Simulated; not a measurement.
# PtSe2 (Sudovikovite, P-3m1): free strain along c against strain, fitted and tested on a withheld row

The database entry behind the starting cell has ideal inner coordinates that were not refined, so it need not match the best structure at ambient conditions.

System: PtSe2 (Sudovikovite, P-3m1), 2 Se and 1 Pt in the cell. From the study “PtSe2 (Sudovikovite, P-3m1) under biaxial strain in the (0001) plane, that of a and b”.

Method: DFT PBE+D3(BJ), scalar-relativistic, plane waves, PAW; PAW set soft_1. Settings shared by all rows: cutoff 420 eV. Spin-orbit coupling is left out, which can matter for the heavy elements here. Only the zone centre was solved, so an instability at another wavevector cannot show here.

Stress is positive in compression; energies are extrapolated to zero smearing, and E0 is that at rest; the edges not held and the atoms are relaxed in each cell; all runs use 15×15×10 k points and Methfessel-Paxton smearing of 0.2 eV.

Computed values, one withheld:

```csv
strain (%),free strain along c (%)
-4,?
-3,4.80
-2,3.02
-1,1.45
0,0.00
1,-1.33
2,-2.59
3,-3.80
4,-4.97
```

**Question.** Choose a law, fit it, and give the withheld free strain along c (strain = -4 %).

**Law.** A free edge answers a strain in proportion at first, so a cubic holds the ratio and its change. In symbols, y = c0 + c1 x + c2 x² + c3 x³, both in %, with free strain along c in %.

**Fit.** Least squares on 8 rows gives c0 = -0.0014069, c1 = -1.3851, c2 = 0.055866 and c3 = -0.005101.

```csv
strain (%),computed,fit,computed − fit
-3,4.80,4.794,0.006
-2,3.02,3.033,-0.013
-1,1.45,1.445,0.005
0,0.00,-0.001,0.001
1,-1.33,-1.336,0.006
2,-2.59,-2.589,-0.001
3,-3.80,-3.792,-0.008
4,-4.97,-4.974,0.004
```

At zero strain the ratio is −c1 = 1.39, the biaxial relaxation ratio of this plane.

**Prediction.** At strain = -4 % the law predicts 6.759 %. The computed value is 6.88 %, 0.121 above the prediction (1.8 % of it). The row lies beyond the fitted rows, so this is an extrapolation. The miss is 18 times the rms residual of the fit, 0.007.

Measured cost of this study's runs, whether or not they are used above (PBE+D3(BJ), PtSe2, 3 atoms, cutoff 420 eV), all on 4 threads of Intel Xeon at 2.50GHz (Skylake/Cascade Lake), shared host:

| run | k-mesh | runs | wall time |
| --- | --- | --- | --- |
| cell relaxation | 6×6×4 | 1 | 17 s |
| cell relaxation | 15×15×10 | 10 | 66 to 92 s each |
| DFPT phonons | 15×15×10 | 9 | 5.2 to 6.5 min each |

[Logs are printed without paths, hosts, clocks, repeated set-up lines and the standing remarks that a program may print on its own settings, such as how far it seeks lower states.]

[Hosts, paths, dates, database ids (printed as entryN), source tags and the programs' standing remarks are cut or masked in the printed files.]
